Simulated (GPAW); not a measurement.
**AgI (Iodargyrite): convergence and level of theory in optics**

How far do the settings move the optical read-outs of AgI (Iodargyrite)? The cell comes from an older database entry, whose edges can differ from later determinations, mostly by under a per cent.

Main program and level: GPAW 26.7.0; DFT, PBE, plane-wave PAW (GPAW data sets), scalar-relativistic, RPA, optical limit.

Report form: the programs' logs are mostly left out.

The database entry behind the starting cell is an old determination (1935), so it need not match the best structure at ambient conditions.

### 1. The structure

The structure is hexagonal, space group P6_3mc (No. 186). The conventional cell has a = 4.590 Å, b = 4.590 Å, c = 7.520 Å, α = 90.00°, β = 90.00°, γ = 120.00°. Nearest to I lie 4 Ag at 2.78 to 2.82 Å. Ag has 4 I at 2.78 to 2.82 Å nearest. Farther neighbours and most contacts between anions are not listed.

### 2. Ground state

The self-consistent density comes first; it also tells whether there is a gap, which decides the occupations and the need for a Drude term.

This step: DFT, PBE, plane-wave PAW (GPAW data sets), scalar-relativistic, ground state (GPAW 26.7.0).

gs.py reads:

```python
from ase import Atoms
from ase.dft.bandgap import bandgap
from gpaw import GPAW, PW, FermiDirac

atoms = Atoms(['I', 'I', 'Ag', 'Ag'],
              cell=[[4.590000000017, 0.000000000000, 0.000000000000],
                    [-2.295000000008, 3.975056603385, 0.000000000000],
                    [0.000000000000, 0.000000000000, 7.520000000000]],
              scaled_positions=[[0.333333333333, 0.666666666667, 0.500000000000],
                                [0.666666666667, 0.333333333333, 0.000000000000],
                                [0.333333333333, 0.666666666667, 0.130000000000],
                                [0.666666666667, 0.333333333333, 0.630000000000]],
              pbc=[True, True, True])
atoms.calc = GPAW(mode=PW(500), xc='PBE', kpts={'size': (6, 6, 3), 'gamma': True},
                  occupations=FermiDirac(0.05), maxiter=150, txt='gs.txt')
print('energy (eV)', atoms.get_potential_energy())
print('Fermi level (eV)', atoms.calc.get_fermi_level())
print('valence electrons', atoms.calc.get_number_of_electrons())
print('gap (eV)', bandgap(atoms.calc, output=None)[0])
print('direct gap (eV)', bandgap(atoms.calc, direct=True, output=None)[0])
atoms.calc.write('gs.gpw')
```

Command:

```
OMP_NUM_THREADS=1 python gs.py
```

Wall time 29 s (1 thread of Arm Neoverse V1, shared host); peak memory 0.2 GiB.

Read-outs, printed or worked out from the files:

| Quantity | Value |
| --- | --- |
| energy | -9.712 eV |
| Fermi energy | 3.729 eV |
| gap on the k-mesh | 1.374 eV |
| direct gap on the mesh | 1.374 eV |
| electrons | 48 |

There is a gap, 1.37 eV on this mesh (points off the mesh can give less), so no carriers' term is needed.

### 3. Bands for the response

At the fixed density, many empty bands are solved on the mesh of the response, since the spectrum sums over them.

This step: DFT, PBE, plane-wave PAW (GPAW data sets), scalar-relativistic, bands at fixed density (GPAW 26.7.0).

nscf.py reads:

```python
from ase.dft.bandgap import bandgap
from gpaw import GPAW, FermiDirac

calc = GPAW('gs.gpw').fixed_density(kpts={'size': (8, 8, 4), 'gamma': True}, nbands=93, convergence={'bands': 87},
                                    occupations=FermiDirac(0.001), txt='nscf.txt')
print('gap (eV)', bandgap(calc, output=None)[0])
print('direct gap (eV)', bandgap(calc, direct=True, output=None)[0])
print('top band over the Fermi level (eV)', min(calc.get_eigenvalues(kpt=k)[86] for k in range(len(calc.get_ibz_k_points()))) - calc.get_fermi_level())
calc.write('full.gpw', mode='all')
```

Command:

```
OMP_NUM_THREADS=1 python nscf.py
```

The job ended after 5.9 min (1 thread; peak memory 0.39 GiB).

### 4. Dielectric function, RPA

Transitions between filled and empty bands, summed over the zone, give the optical response, so mesh, band count and broadening shape it.

The induced potential is part of this response.

This step: DFT, PBE, plane-wave PAW (GPAW data sets), scalar-relativistic, RPA, optical limit (GPAW 26.7.0).

df.py reads:

```python
from gpaw.response.df import DielectricFunction

df = DielectricFunction('full.gpw', frequencies={'type': 'nonlinear', 'domega0': 0.03, 'omega2': 8},
                        ecut=60,
                        eta=0.15,
                        nbands=87,
                        txt='df.txt')
for direction in ['x', 'z']:
    df.get_dielectric_function(xc='RPA', direction=direction, filename=f'df_{direction}.csv')
```

Command:

```
OMP_NUM_THREADS=1 python df.py
```

Wall time 58 s (1 thread); peak memory 0.71 GiB.

This step gave:

```
electronic dielectric constant ε∞, mean over x, y and z (by symmetry where fewer were run) : 4.942
main peak of Im epsilon, first axis                                                        : 6.135 eV
```

The Im ε has structure finer than the step of the table below, so its rows give means over 1 eV, whole bins alone (the curve runs from 0 to 21.9 eV). Peaks (eV: height): E ∥ x 4.9: 4.35, 6.1: 5.61; E ∥ z 2.1: 2.30, 4.0: 5.57, 5.0: 5.75, 6.2: 6.20, 7.0: 4.76.

Values under the direct gap are tails of Lorentzian lines. Table of Im ε by photon energy; means over each step:

```csv
photon energy (eV),E ∥ x,E ∥ z
1,0.331,0.345
2,0.917,1.11
3,1.89,1.81
4,3.58,3.82
5,3.76,4.44
6,4.69,4.70
7,4.39,4.38
8,3.81,3.82
9,2.60,2.69
10,1.78,1.83
11,1.41,1.29
12,1.01,0.975
13,0.852,0.855
14,0.717,0.756
15,0.705,0.797
16,0.727,0.671
17,0.651,0.649
18,0.517,0.487
19,0.481,0.480
20,0.422,0.424
21,0.440,0.423
```

### 5. ALDA kernel

The adiabatic LDA kernel adds short-range exchange and correlation to the response; in crystals it binds no excitons.

This step: DFT, PBE, plane-wave PAW (GPAW data sets), scalar-relativistic, linear-response TDDFT with the ALDA kernel, optical limit (GPAW 26.7.0).

df.py, as its differences from that of step 4:

```diff
@@ -8,2 +8,2 @@
 for direction in ['x', 'z']:
-    df.get_dielectric_function(xc='RPA', direction=direction, filename=f'df_{direction}.csv')
+    df.get_dielectric_function(xc='ALDA', direction=direction, filename=f'df_{direction}.csv')
```

Command:

```
OMP_NUM_THREADS=1 python df.py
```

Elapsed: 80 s, on 1 thread; peak memory 1.6 GiB.

This step gave:

| Item | Value |
| --- | --- |
| electronic dielectric constant ε∞, mean over x, y and z (by symmetry where fewer were run) | 5.165 |
| main peak of Im epsilon, first axis | 6.129 eV |

The Im ε, E ∥ x has structure finer than the step of the table below, so its rows give means over 0.5 eV, whole bins alone (the curve runs from 0 to 21.9 eV). Peaks (eV: height): base run 4.93: 4.35, 6.12: 5.61; ALDA kernel 3.98: 4.55, 4.89: 4.49, 6.12: 5.90, 7.10: 5.46.

The runs together, line E ∥ x. Im ε, E ∥ x against photon energy; means over each step:

```csv
photon energy (eV),base run,ALDA kernel
0.5,0.0499,0.0531
1.0,0.229,0.242
1.5,0.650,0.684
2.0,1.10,1.18
2.5,1.27,1.39
3.0,1.74,1.91
3.5,2.65,2.95
4.0,3.75,4.10
4.5,3.85,4.08
5.0,4.00,4.10
5.5,3.68,3.82
6.0,5.09,5.34
6.5,4.48,4.81
7.0,4.54,5.15
7.5,4.10,4.67
8.0,3.97,4.02
8.5,2.95,2.88
9.0,2.63,2.65
9.5,2.19,2.16
10.0,1.73,1.75
10.5,1.62,1.62
11.0,1.40,1.40
11.5,1.24,1.24
12.0,0.988,0.976
12.5,0.852,0.870
13.0,0.879,0.894
13.5,0.750,0.770
14.0,0.721,0.747
14.5,0.701,0.736
15.0,0.713,0.759
15.5,0.707,0.738
16.0,0.747,0.761
16.5,0.689,0.686
17.0,0.665,0.656
17.5,0.565,0.545
18.0,0.515,0.515
18.5,0.491,0.486
19.0,0.489,0.475
19.5,0.446,0.427
20.0,0.416,0.410
20.5,0.437,0.433
21.0,0.449,0.436
21.5,0.409,0.390
```

ε∞ goes from 4.94 to 5.16 and the main peak hardly moves (6.135 to 6.129 eV), at about the same cost with the bands' step included (this step alone took 80 s, against 58 s).

### 6. Outcome

```yaml
electronic_dielectric_constant_eps_infinity_mean_over_x_y_and_z_by_symmetry_where_fewer_were_run_rpa: 4.94
main_peak_of_im_epsilon_first_axis: 6.14 eV
```

ε∞ moves in “ALDA kernel” (+5 %). On the mesh the gap is 1.37 eV and the least direct gap 1.37 eV. In the base spectrum excitons and phonon-assisted transitions are missing; PBE gaps are as a rule too small, which pulls the onset down and ε∞ up. Spin-orbit coupling is left out although heavy atoms are present. The sum runs over mesh points, so small or evenly spaced maxima can still be ripples of the mesh. The mesh misses the corner K of the hexagonal zone, so gaps read from it can be too wide where band edges lie there. In this version of GPAW the matrix elements of the optical limit are incomplete, which can lower ε − 1 by up to a tenth where first-row anions or d states rule, and shift it by more in d metals.

[Machine, clock and banner lines and Python warnings are left out of the logs.]

[Logs are printed without paths, hosts, clocks, repeated set-up lines and the standing remarks that a program may print on its own settings, such as how far it seeks lower states.]

[Hosts, paths, dates, database ids (printed as entryN), source tags and the programs' standing remarks are cut or masked in the printed files.]
